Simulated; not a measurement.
# Phonons of YZn (Fm-3m) against volume

Wanted: mode Grüneisen parameters of YZn (Fm-3m).

Main program and level: unnamed code; DFT PBEsol, scalar-relativistic, plane waves, PAW; PAW set soft_1.

**1. Set-up**

It takes space group Fm-3m (No. 225, cubic). The conventional cell has a = 5.830 Å, b = 5.830 Å, c = 5.830 Å, α = 90.00°, β = 90.00°, γ = 90.00°. Y has 6 Zn at 2.91 Å nearest. Nearest to Zn lie 6 Y at 2.91 Å. Farther neighbours are not listed.

Structure file:

```cif
data_structure
_symmetry_space_group_name_H-M 'Fm-3m'
_symmetry_Int_Tables_number 225
_cell_length_a 5.8298
_cell_length_b 5.8298
_cell_length_c 5.8298
_cell_angle_alpha 90.000
_cell_angle_beta 90.000
_cell_angle_gamma 90.000
_cell_volume 198.14
loop_
_atom_site_label
_atom_site_type_symbol
_atom_site_symmetry_multiplicity
_atom_site_Wyckoff_symbol
_atom_site_fract_x
_atom_site_fract_y
_atom_site_fract_z
_atom_site_occupancy
Y1 Y 4 a 0.00000 0.00000 0.00000 1
Zn1 Zn 4 b 0.50000 0.00000 0.00000 1
```

**2. Response at finite wavevector**

The cell comes from relaxations at this level that are not shown. Stability and thermal properties need the whole zone. Linear response on a 4×4×4 q mesh gives force constants as far as a supercell of that size would.

File input.yaml:

```yaml
crystal:
  lattice:
    - [0.0, 2.9149133251, 2.9149133251]
    - [2.9149133251, 0.0, 2.9149133251]
    - [2.9149133251, 2.9149133251, 0.0]
  atoms:
    - { symbol: "Y", position: [0.0, 0.0, 0.0] }
    - { symbol: Zn, position: [0.5, 0.5, 0.5] }
kpoints:
  mp_grid: { grid: [12, 12, 12] }
hamiltonian:
  xc: pbesol
  pseudopotentials: { kind: paw, paw: { folder: soft_1 }, xc_functional: pbe }
scf:
  occupations: { method: methfessel_paxton, width: 0.2 }
output:
  eigenvalues: true
phonons:
  method: dfpt
  qmesh: [4, 4, 4]
  temperatures: { t_max: 1000, t_step: 50 }
  qpath:
    path:
      - [[0.0, 0.0, 0.0], [0.5, 0.0, 0.5], [0.625, 0.25, 0.625]]
      - [[0.375, 0.375, 0.75], [0.0, 0.0, 0.0], [0.5, 0.5, 0.5], [0.5, 0.25, 0.75], [0.5, 0.0, 0.5]]
    npoints: 10
```

Command:

```console
> dft run input.yaml --threads 4 --pin off --max-ram 10240MiB --backend cpu --events-out ev --progress --plain --runs-dir out
```

Numbers of over 12 decimals in the logs are rounded to 6 here.

Output:

```text
Engine: dft, aarch64-unknown-linux-gnu
Pseudopotentials: kind: paw
Pseudopotential: Y, paw, valence charge 11, recommended cutoff 420 eV (normal), soft_1/Y.paw
Pseudopotential: Zn, paw, valence charge 12, recommended cutoff 420 eV (normal), soft_1/Zn.paw
Functional definition: PBEsol
  exchange = pbesol_x
  correlation = pbesol_c
Crystal: 2 atoms, lattice volume = 49.534 Å³
Basis set: ecut = 420 eV, 941 PW (Γ), exchange–correlation on 60×60×60 points (8 copies of the dense FFT grid, shifted against one another)
Bands: 16, of which v1, the nominal top of the filled ones, is band 12 counted from 1 (11 counted from 0)
Symmetry: 48 space group operations
k-points: 72 of 1728
Non-local potential: Y, projectors of the file, l = 0: 3, l = 1: 2, l = 2: 2, l = 3: 1
Non-local potential: Zn, projectors of the file, l = 0: 2, l = 1: 2, l = 2: 3, l = 3: 1
PAW form: soft (Blöchl's): semilocal exchange-correlation on the pseudo side does not see the compensation charge
PAW frozen core: Y, regenerated for the run's functional, and the local potential with it (the file was generated under x = pbe(κ = 0.804, μ = 0.219515), c = pbe(β = 0.066725))
PAW frozen core: Zn, regenerated for the run's functional, and the local potential with it (the file was generated under x = pbe(κ = 0.804, μ = 0.219515), c = pbe(β = 0.066725))
PAW one-centre angular grid: Y, 590 points (default); XC on 64 Gauss nodes
PAW one-centre angular grid: Zn, 590 points (default); XC on 64 Gauss nodes
Initial density: superposition of atomic densities (chi_scale 0.1, normalization cell, long waves kept (reshape's long-wave potential 0.00 eV rms))
Initial wavefunctions: pseudopotential atomic-orbital guess
Functional: x = pbesol(κ = 0.804, μ = 0.123457), c = pbesol(β = 0.046)
SCF iter   1: F=—  HF=-7076.818146 eV  |F-HF|=—  |Δ(HF+E_count)|=         —  Δρ=8.80e-2  dr2=2.95e0  ethr=3.10e-3  ⟨swp⟩=4.9  Hψ=6008  notcnv=0
preconditioner: auto → Kerker (q_TF=auto, 2.401 Å⁻¹)  [metal: Δε(μ)=0.002 eV  Ē_g=11.839 eV  σ=0.200 eV  W_gap=0.01  n_scr=14 (ndim 8)  ℏωp=24.2 eV  f_vac=0.000  D(μ)=2.15/eV (n_scr^D=14)]
SCF iter   2: F=—  HF=-7076.288757 eV  |F-HF|=—  |Δ(HF+E_count)|=   5.29e-1  S|Δr|=    0.00e0  Δρ=3.35e-2  dr2=1.90e-1  ethr=3.10e-3  ⟨swp⟩=2.1  Hψ=2592  notcnv=0  defer=7
SCF iter   3: F=—  HF=-7076.125488 eV  |F-HF|=—  |Δ(HF+E_count)|=   1.63e-1  S|Δr|=    0.00e0  Δρ=1.18e-2  dr2=1.10e-1  ethr=8.25e-4  ⟨swp⟩=2.0  Hψ=2555  notcnv=0  defer=7
SCF iter   4: F=—  HF=-7076.099871 eV  |F-HF|=—  |Δ(HF+E_count)|=   2.56e-2  S|Δr|=    0.00e0  Δρ=6.13e-3  dr2=1.26e-2  ethr=4.76e-4  ⟨swp⟩=2.0  Hψ=2089  notcnv=0  defer=7
SCF iter   5: F=—  HF=-7076.103324 eV  |F-HF|=—  |Δ(HF+E_count)|=   3.45e-3  S|Δr|=    0.00e0  Δρ=2.61e-3  dr2=1.93e-3  ethr=5.47e-5  ⟨swp⟩=2.0  Hψ=1749  notcnv=0  defer=7
SCF iter   6: F=—  HF=-7076.102859 eV  |F-HF|=—  |Δ(HF+E_count)|=   4.64e-4  S|Δr|=    0.00e0  Δρ=3.87e-4  dr2=6.64e-5  ethr=8.38e-6  ⟨swp⟩=2.0  Hψ=2021  notcnv=0  defer=7
SCF iter   7: F=—  HF=-7076.102849 eV  |F-HF|=—  |Δ(HF+E_count)|=   1.01e-5  S|Δr|=    0.00e0  Δρ=1.75e-4  dr2=9.77e-6  ethr=2.89e-7  ⟨swp⟩=1.7  Hψ=1229  notcnv=0  defer=7
SCF iter   8: F=—  HF=-7076.102848 eV  |F-HF|=—  |Δ(HF+E_count)|=   1.35e-6  S|Δr|=    0.00e0  Δρ=1.99e-5  dr2=1.28e-7  ethr=4.25e-8  ⟨swp⟩=2.0  Hψ=1553  notcnv=0  defer=7
SCF iter   9: F=—  HF=-7076.102848 eV  |F-HF|=—  |Δ(HF+E_count)|=   1.71e-7  S|Δr|=    0.00e0  Δρ=8.36e-7  dr2=2.12e-10  ethr=5.56e-10  ⟨swp⟩=2.0  Hψ=1678  notcnv=0  defer=7
SCF iter  10: F=-7076.102848 eV  HF=-7076.102848 eV  |F-HF|=1.82e-12  |Δ(HF+E_count)|=  1.44e-10  S|Δr|=    0.00e0  Δρ=1.58e-7  dr2=7.09e-12  ethr=1.00e-12  ⟨swp⟩=4.5  Hψ=6015  notcnv=0
SCF 1 converged in 10 iterations: F = -7076.102848 eV  dr2 = 7.09e-12
  greatest PAW one-centre occupation: 0.992 electrons in one spin orbital (limit 2), on the Y atom at site 0 (counted from 0), in its partial waves of l = 0
phonons: the bands overlap, so this run is a metal and interpolates without the dipole-dipole term. If the crystal is really an insulator or semiconductor, its LO-TO splitting is missing
NSCF: frozen V_eff on 72 k-points
NSCF: frozen V_eff on 163 k-points
DFPT response loops at q = (0, 0, 0) (fractional): preconditioner auto → Kerker (q_TF=auto, 2.401 Å⁻¹) (partly filled bands, converged f_vac=0.000); β = 1.00, the filter's whole step (`scf.mixing.beta` (0.50) is not read by the response loops under this deck's `scf.mixing.preconditioner`; to damp them name `kerker` or `kerker_dos`, under which they read `scf.mixing.beta`, and type it under 1.00, their step now; both keys bind the ground state too); Broyden in place of MSR1
NSCF: frozen V_eff on 1872 k-points
DFPT response loops at q = (0, 0, 0.25) (fractional): mixed as the last ones told, above
NSCF: frozen V_eff on 952 k-points
DFPT response loops at q = (0, 0, -0.5) (fractional): mixed as the last ones told, above
NSCF: frozen V_eff on 1020 k-points
DFPT response loops at q = (0, 0.25, 0.25) (fractional): mixed as the last ones told, above
NSCF: frozen V_eff on 3456 k-points
DFPT response loops at q = (0, 0.25, -0.5) (fractional): mixed as the last ones told, above
NSCF: frozen V_eff on 1872 k-points
DFPT response loops at q = (0, 0.25, -0.25) (fractional): mixed as the last ones told, above
NSCF: frozen V_eff on 560 k-points
DFPT response loops at q = (0, -0.5, -0.5) (fractional): mixed as the last ones told, above
NSCF: frozen V_eff on 1020 k-points
DFPT response loops at q = (0.25, -0.5, -0.25) (fractional): mixed as the last ones told, above
SCF converged after 10 iterations
Stability not checked: this state was not tested for a lower state beside it, because cold or Methfessel-Paxton smearing, or corrected tetrahedra, fill the levels in a way that the test cannot read (fill_not_monotonic; see scf.lower_state_search)
Free energy (F): -7076.102848 eV
Harris-Foulkes:  -7076.102848 eV  (|F-HF|=1.82e-12)
Internal energy: -7076.103072 eV  (E = F + TS)
E sigma→0 (E₀):  -7076.102904 eV
Entropy (-TS):   0.000224 eV (0.112 meV/atom)
Fermi energy:    9.061016 eV
--- Per-component energies (eV) ---
  E_band       = -95.731896
  E_kinetic    = 463.362308
  E_local      = -2612.870070  (includes V_loc(G=0)·N_el)
  E_nonlocal   = 843.522066
  E_hartree    = 959.716362
  E_xc         = -254.873795
  E_vxc        = -256.023286  (∫ρ·V_xc dr)
  E_paw        = -4620.102003  (= ΣΔE_a)
  E_vpaw       = -453.155302  (= ΣTr[D̂ρ^β])
  E_aug_tail   = -0.000221  (compensation charges beyond the density's cutoff)
  E_ewald      = -1855.803849
  E_core_change = 0.946129  (= ΣΔE_core)
  E_smearing   = 0.000224  (= −TS)
  E_closure    = 0.000000  (closes the sum)
  Σ components = -7076.102848   (vs F -7076.102848, Δ=0.00e0)
--- Band table (eV; the first three rows and the last of 72) ---
  k-point 0: bands = [... 8 lower, 1.8877, 2.4518, 10.7636, 10.7636, 10.7636, 11.8484, 11.8484, 14.1806]
  k-point 1: bands = [... 8 lower, 1.8933, 2.5640, 10.5168, 10.7635, 10.7635, 11.5793, 11.5793, 13.9236]
  k-point 2: bands = [... 8 lower, 1.9086, 2.8944, 9.8596, 10.5139, 10.5139, 11.4122, 11.4122, 13.4758]
  k-point 71: bands = [... 8 lower, 2.0111, 5.2571, 8.4477, 8.4477, 9.0287, 12.9229, 12.9229, 13.2213]
--- Phonons (Γ-DFPT): 2 representative perturbations + reference (Σ response iterations 7) ---
  ASR residual: 1.303e-4 → 0.000e0 eV/Å²; symmetrization residual: 3.740e-6 eV/Å²
  ASR residual per site (eV/Å²): 2.13e-5 1.30e-4
  Γ frequencies (cm⁻¹): 0.00 0.00 0.00 155.59 155.59 155.59
--- Phonons (arbitrary-q DFPT): 8 irreducible q on the 4×4×4 mesh ---
  q = [0.0000, 0.0000, 0.0000] (star 1, of the zone-centre solve; hermiticity 2.23e-6, symmetrization 2.24e-12): -0.00 0.00 0.00 155.59 155.59 155.59
  q = [0.0000, 0.0000, 0.2500] (star 8, 2 solved perturbations on 936 of 1728 k-point pairs; hermiticity 1.64e-6, symmetrization 5.95e-13): 68.07 68.07 70.61 144.65 144.65 147.83
  q = [0.0000, 0.0000, -0.5000] (star 4, 2 solved perturbations on 476 of 1728 k-point pairs; hermiticity 8.82e-14, symmetrization 3.24e-13): 107.22 107.22 112.31 120.31 125.97 125.97
  q = [0.0000, 0.2500, 0.2500] (star 6, 4 solved perturbations in 1608 linear systems a pass and spin channel, the states on 510 of 1728 k-point pairs; hermiticity 3.00e-6, symmetrization 1.96e-13): -41.43 -41.43 105.21 133.13 159.28 159.28
  q = [0.0000, 0.2500, -0.5000] (star 24, 4 solved perturbations in 5328 linear systems a pass and spin channel, the states on 1728 of 1728 k-point pairs; hermiticity 2.77e-6, symmetrization 1.30e-13): 26.00 36.75 40.81 153.94 155.90 163.37
  q = [0.0000, 0.2500, -0.2500] (star 12, 4 solved perturbations in 2892 linear systems a pass and spin channel, the states on 936 of 1728 k-point pairs; hermiticity 1.39e-6, symmetrization 1.95e-13): -61.32 100.50 112.72 130.94 132.77 166.66
  q = [0.0000, -0.5000, -0.5000] (star 3, 4 solved perturbations in 886 linear systems a pass and spin channel, the states on 280 of 1728 k-point pairs; hermiticity 1.51e-6, symmetrization 7.36e-13): -64.07 -64.07 -62.51 167.25 167.25 175.02
  q = [0.2500, -0.5000, -0.2500] (star 6, 4 solved perturbations in 1544 linear systems a pass and spin channel, the states on 510 of 1728 k-point pairs; hermiticity 5.02e-7, symmetrization 2.81e-13): -70.46 -70.46 104.65 123.33 167.30 167.30
  sum rule: each row above includes the acoustic sum rule's correction from the zone centre's row sums; it moved no ω² by more than (0.74 cm⁻¹)²
  mesh force constants: q→R imaginary residual 7.87e-18; ASR residual 1.303e-4 → 0.000e0 eV/Å²; symmetrization residual 6.217e-15 eV/Å²
  interpolated dispersion: 62 rows × 6 modes
  density of states and harmonic sums: on the 20×20×20 q-mesh, interpolated from the force constants of a 4×4×4 supercell (no non-analytic term)
  largest difference from the sums on the solved wave vectors: F 1.08e-1 eV, S 1.40e-4 and C_V 3.29e-5 eV/K
  zero-point energy: 0.036712 eV/cell   skipped modes (ω ≤ 0): 295, of them read as no rigid motion or as one in doubt: 292 (1.117e0 modes/cell left out, lowest -70.46 cm⁻¹)   left out of the sums: 1.86e-1 of the cell's modes: C_V's classical limit lies that fraction below 3 k_B per atom; for a crystal, a wire or a layer, F and S can be off by more, and a phonons.interpolated_qmesh denser along its periods is the remedy for the sampling
```

Wall time 5.8 min (4 threads of Arm Neoverse V1, shared host); peak memory 3.3 GiB; 23 min of CPU time.

Reading the cycles: dr2 is the Hartree energy of the density residual (eV), the measure of convergence; HF is the Harris–Foulkes estimate of the energy, which meets the free energy F at convergence.

This step gave:

| Property | Result |
| --- | --- |
| volume per atom | 24.77 Å³ |
| gap on the k-mesh | 0 eV |
| sum-rule residual before enforcement | 1.30e-4 eV/Å² |
| lowest frequency on the path | -70.48 cm⁻¹ |
| point group | m-3m |
| highest frequency on the path or at a solved wavevector | 175.0 cm⁻¹ |
| highest optical mode at the zone centre (no LO-TO term) | 155.6 cm⁻¹ |
| lowest optical zone-centre mode | 155.6 cm⁻¹ |
| lowest mode on the q mesh (acoustic modes at Γ apart) | -70.46 cm⁻¹ |

Frequencies (cm⁻¹) solved at each irreducible wavevector; negative means imaginary. Frequencies by wavevector, by row:

```
q in reciprocal lattice units  star  mode 1  mode 2  mode 3  mode 4  mode 5  mode 6
                        0 0 0     1       0       0       0   155.6   155.6   155.6
                     0 0 0.25     8    68.1    68.1    70.6   144.7   144.7   147.8
                     0 0 -0.5     4   107.2   107.2   112.3   120.3     126     126
                  0 0.25 0.25     6   -41.4   -41.4   105.2   133.1   159.3   159.3
                  0 0.25 -0.5    24      26    36.8    40.8   153.9   155.9   163.4
                 0 0.25 -0.25    12   -61.3   100.5   112.7   130.9   132.8   166.7
                  0 -0.5 -0.5     3   -64.1   -64.1   -62.5   167.2   167.2     175
              0.25 -0.5 -0.25     6   -70.5   -70.5   104.7   123.3   167.3   167.3
```

Symmetry leaves 8 wavevectors to solve. The lowest mode among them, the acoustic zeros apart, lies at q = (0.25, -0.5, -0.25) and is imaginary, 70.5i cm⁻¹, so the energy falls along it.

**3. Relaxing at another volume, volume ratio 0.97**

The volume is scaled by 0.97 and held; symmetry leaves nothing to relax, so this is a single point. The modes can then be followed against volume.

input.yaml, the sections that differ from step 2:

```yaml
crystal:
  lattice:
    - [0.0, 2.885467743, 2.885467743]
    - [2.885467743, 0.0, 2.885467743]
    - [2.885467743, 2.885467743, 0.0]
  atoms:
    - { symbol: "Y", position: [0.0, 0.0, 0.0] }
    - { symbol: Zn, position: [0.5, 0.5, 0.5] }
output:
  forces: true
  stress: true
  eigenvalues: true
  write_density: true
  write_potential: true
  elf: true
  volumetric_format: npy
# kpoints, hamiltonian, scf: as in step 2
# phonons: removed
```

Output:

```text
[...]
Crystal: 2 atoms, lattice volume = 48.048 Å³
Basis set: ecut = 420 eV, 941 PW (Γ), exchange–correlation on 60×60×60 points (8 copies of the dense FFT grid, shifted against one another)
Bands: 16, of which v1, the nominal top of the filled ones, is band 12 counted from 1 (11 counted from 0)
Symmetry: 48 space group operations
[...]
k-points: 72 of 1728
[...]
--- Band table (eV; the first three rows and the last of 72) ---
  k-point 0: bands = [... 8 lower, 2.1863, 2.7098, 11.1553, 11.1553, 11.1553, 12.2949, 12.2949, 14.6520]
  k-point 1: bands = [... 8 lower, 2.1923, 2.8259, 10.8996, 11.1552, 11.1552, 12.0117, 12.0117, 14.4056]
  k-point 2: bands = [... 8 lower, 2.2090, 3.1670, 10.2264, 10.8997, 10.8997, 11.8321, 11.8321, 13.9668]
  k-point 71: bands = [... 8 lower, 2.3200, 5.5739, 8.7964, 8.7964, 9.3944, 13.3972, 13.3972, 13.7135]
[key lines of the parts left out:]
SCF converged after 9 iterations
Free energy (F): -7076.094447 eV
Fermi energy:    9.405205 eV
P = ⅓ Tr σ = 1.8686 GPa (18.686 kbar)
```

Run time: 1.4 s. Hardware: 4 threads; peak memory 0.38 GiB; 4.8 s of CPU time.

This step gave:

* pressure: 1.869 GPa
* volume per atom: 24.02 Å³

ELF in the ac plane of the conventional cell at fractional y = 0.000, with atoms of Y and Zn within 0.2 Å of it. It is the smooth field of the valence electrons, not physical close to the nuclei.

Ten even steps from '_' (0.00) to '@' (0.83), each cell a mean:
```
%%@@##::::--..______::--..++@@%%
@@@@==..----::....::----::::##@@
++--....--==----::--====::..::++
....::--------::::::------::::..
----====--....::::::..::--==----
::::--==::..==##%%**--..--==--::
__..::--..--@@@@@@@@**::::--::__
____::--..++@@%%**@@%%::::::..__
____::--..++@@%%%%@@##::::--..__
..::----::::##@@@@@@==..----::..
::--====::..::++++--....--==----
::::------::::......::--------::
::::..::--==--------====--....::
%%**--..--==--::::::--==::..==##
@@@@**::::--::____..::--..--@@@@
**@@%%::::::..______::--..++@@%%
```
Columns run along a (5.8 Å), rows up along c (5.8 Å), edges of the conventional cell, whose origin can differ from the input's. Atoms in or near the plane, at fractional coordinates: Y at (0.00, 0.00), Y at (0.50, 0.50), Zn at (0.50, 0.00), Zn at (0.00, 0.50).

Valence density in the ac plane of the conventional cell at fractional y = 0.000, with atoms of Y and Zn within 0.2 Å of it. It is the smooth field of the valence electrons, not physical close to the nuclei.

Ten steps, logarithmic in the rise over the least value, from '_' (0 e/Å³) to '@' (32 e/Å³), each cell a mean:
```
++==--____..--##%%++::____..==++
==--..______..--==::..____..::==
::..__________......________....
________________________________
________________..______________
::..________..----::..______..::
**==..____..--==++==::____..::++
@@**::____::==++++++--..__..==%%
%%++::____..==++++==--____..--##
==::..____..::====--..______..--
....________....::..__________..
________________________________
..______________________________
--::..______..::::..________..--
++==::____..::++**==..____..--==
++++--..__..==%%@@**::____::==++
```
Columns run along a (5.8 Å), rows up along c (5.8 Å), edges of the conventional cell, whose origin can differ from the input's. Atoms in or near the plane, at fractional coordinates: Y at (0.00, 0.00), Y at (0.50, 0.50), Zn at (0.50, 0.00), Zn at (0.00, 0.50).

Electrostatic potential energy in the ac plane of the conventional cell at fractional y = 0.000, with atoms of Y and Zn within 0.2 Å of it. With pseudopotentials it is smooth inside the atoms' cores, unlike the true potential.

Values in eV, 16 rows by 16 columns, each cell a mean:
```
-49 -42 -19   2   7   2 -25 -52 -55 -40  -9   7   6  -7 -33 -47
-37 -26  -6   6   9   8  -6 -25 -30 -16   4   9   8   1 -17 -33
 -9  -3   5   9  11  10   8   2   1   5  10  11  10   7   1  -7
  5   7   9  11  12  11   9   7   7   8  10  11  11  10   8   6
  7   8  10  11  11   9   6   2   1   4   8  10  11  11   9   7
-12  -2   8  10   9   5  -6 -19 -22 -13   1   8  10  10   4  -9
-46 -28  -2   8   7  -3 -26 -42 -45 -36 -13   4   8   5 -16 -40
-56 -46 -12   7   5  -9 -37 -49 -50 -45 -22   1   7   1 -30 -55
-55 -40  -9   7   6  -7 -33 -47 -49 -42 -19   2   7   2 -25 -52
-30 -16   4   9   8   1 -17 -33 -37 -26  -6   6   9   8  -6 -25
  1   5  10  11  10   7   1  -7  -9  -3   5   9  11  10   8   2
  7   8  10  11  11  10   8   6   5   7   9  11  12  11   9   7
  1   4   8  10  11  11   9   7   7   8  10  11  11   9   6   2
-22 -13   1   8  10  10   4  -9 -12  -2   8  10   9   5  -6 -19
-45 -36 -13   4   8   5 -16 -40 -46 -28  -2   8   7  -3 -26 -42
-50 -45 -22   1   7   1 -30 -55 -56 -46 -12   7   5  -9 -37 -49
```
Columns run along a (5.8 Å; values clipped at the 3rd and 97th percentile), rows up along c (5.8 Å), edges of the conventional cell, whose origin can differ from the input's. Atoms in or near the plane, at fractional coordinates: Y at (0.00, 0.00), Y at (0.50, 0.50), Zn at (0.50, 0.00), Zn at (0.00, 0.50).

(Continued in part 2 of 2.)

[Logs are printed without paths, hosts, clocks, repeated set-up lines and the standing remarks that a program may print on its own settings, such as how far it seeks lower states.]

[Hosts, paths, dates, database ids (printed as entryN), source tags and the programs' standing remarks are cut or masked in the printed files.]
